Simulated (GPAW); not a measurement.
Consider Cd vacancy in CdO.

```xyz
15
Lattice="0.0000 4.6990 4.6990 4.6990 0.0000 4.6990 4.6990 4.6990 0.0000" Properties=species:S:1:pos:R:3 pbc="T T T"
Cd    7.0461    2.3514    4.7023
Cd    7.0486    4.6994    2.3516
Cd    4.6999    7.0488    2.3566
Cd    4.7000    2.3480    2.3559
Cd    7.0498    4.6994    7.0474
Cd    7.0459    7.0487    4.7023
Cd    4.6962    4.6985    4.7027
O     2.3517    2.3491    2.3527
O     4.7033    4.6938    2.4592
O     4.6970    2.4660    4.7102
O     2.4666    4.6996    4.6947
O     6.9200    4.6999    4.7052
O     4.6959    6.9307    4.6990
O     4.6944    4.7031    6.9460
O     7.0474    7.0495    7.0506
```

Absorber: atom 12, with 1 Cd at 2.22 Å, 3 Cd at 2.35 Å and 1 Cd at 2.36 Å (distorted square pyramidal). Method: GPAW, PBE, excited-electron core hole (neutral cell), 15-atom cell with 6.6 Å between holes, 5×5×5 k points, dipole transitions, Gaussian full width 0.9 eV up to 4 eV, rising linearly to 3.5 eV at 25 eV.

Question: What does the O K edge look like?

Main maxima up to 24 eV above the zero (height): 4.6 eV (1.87), 6.8 eV (2.48), 8.7 eV (1.97) and 12.6 eV (1.02). A K edge sees empty p states on the absorber. The total-energy difference is 527.04 eV. The functional leaves an error of a few eV in such absolute values.

The O K spectrum (energy from the lowest empty level; intensity scaled to a mean of 1 over the first 20 eV):

```csv
E (eV),isotropic,ε ∥ x,ε ∥ y
-2.0,0.00,0.00,0.00
-1.4,0.00,0.00,0.00
-0.8,0.00,0.00,0.00
-0.2,0.00,0.00,0.00
0.4,0.02,0.01,0.02
1.0,0.05,0.02,0.07
1.6,0.18,0.07,0.24
2.2,0.34,0.12,0.45
2.8,0.74,0.19,1.02
3.4,0.99,0.21,1.38
4.0,1.56,0.40,2.15
4.6,1.87,0.73,2.45
5.2,1.71,0.92,2.09
5.8,1.68,1.44,1.80
6.4,2.25,2.79,1.98
7.0,2.43,2.87,2.21
7.6,1.98,1.85,2.03
8.2,1.87,1.66,1.98
8.8,1.96,1.74,2.08
9.4,1.75,1.63,1.81
10.0,1.42,1.63,1.31
10.6,1.13,1.53,0.93
11.2,0.95,1.26,0.79
11.8,0.94,1.09,0.86
12.4,1.01,1.09,0.98
13.0,0.98,1.07,0.93
13.6,0.79,0.90,0.73
14.2,0.58,0.68,0.53
14.8,0.45,0.55,0.41
15.4,0.42,0.55,0.36
16.0,0.44,0.61,0.35
16.6,0.45,0.66,0.34
17.2,0.44,0.64,0.33
17.8,0.42,0.58,0.33
18.4,0.41,0.52,0.35
19.0,0.43,0.50,0.39
19.6,0.49,0.53,0.47
20.2,0.58,0.60,0.57
20.8,0.69,0.70,0.69
21.4,0.84,0.83,0.85
22.0,1.04,0.99,1.07
22.6,1.30,1.19,1.36
23.2,1.59,1.42,1.68
23.8,1.87,1.63,1.99
24.4,2.07,1.80,2.21
25.0,2.15,1.89,2.27
25.6,2.08,1.88,2.18
26.2,1.91,1.78,1.97
26.8,1.68,1.60,1.71
27.4,1.43,1.39,1.45
```

The hole lies in one spin channel, while the script sums the empty states of both and takes the lower zero; where the two channels are split, this blurs and shifts the curve. The cell shows no gap over 0.35 eV; the host's own band filling, the defect's levels or the functional may be the cause. The spins start ferromagnetically in a simple order, which needn't be the measured one; gap and edge can depend on it. In so small a cell the defects form an ordered array, and no site is far from one. The mesh is coarse (0.23 Å⁻¹ between points), so small maxima may be mesh ripples.

What the underlying runs cost (GPAW, PBE, spin-polarised, Cd7O8, 15 atoms, cutoff 450 eV), all on 4 MPI ranks of Arm Neoverse N1, shared host:

| run | k-mesh | spectrum's k-mesh | empty bands | core hole | wall time |
| --- | --- | --- | --- | --- | --- |
| SCF | 5×5×5 | – | – | – | 18 min |
| core-level spectrum | 4×4×4 | 5×5×5 | 99 | XCH | 35 min |

[Banner, clock and machine lines of the logs are left out without a mark of their own.]

[Logs are printed without paths, hosts, clocks, repeated set-up lines and the standing remarks that a program may print on its own settings, such as how far it seeks lower states.]

[Hosts, paths, dates, database ids (printed as entryN), source tags and the programs' standing remarks are cut or masked in the printed files.]

[Lists of maxima count a maximum above −3 eV only where it reaches 4 % of the highest in the window and stands out from its surroundings by 2 % of it (1.5 % where it reaches 55 %); shoulders and weaker maxima are passed over, and of the rest the first, up to two pre-edge ones and the few strongest are named.]
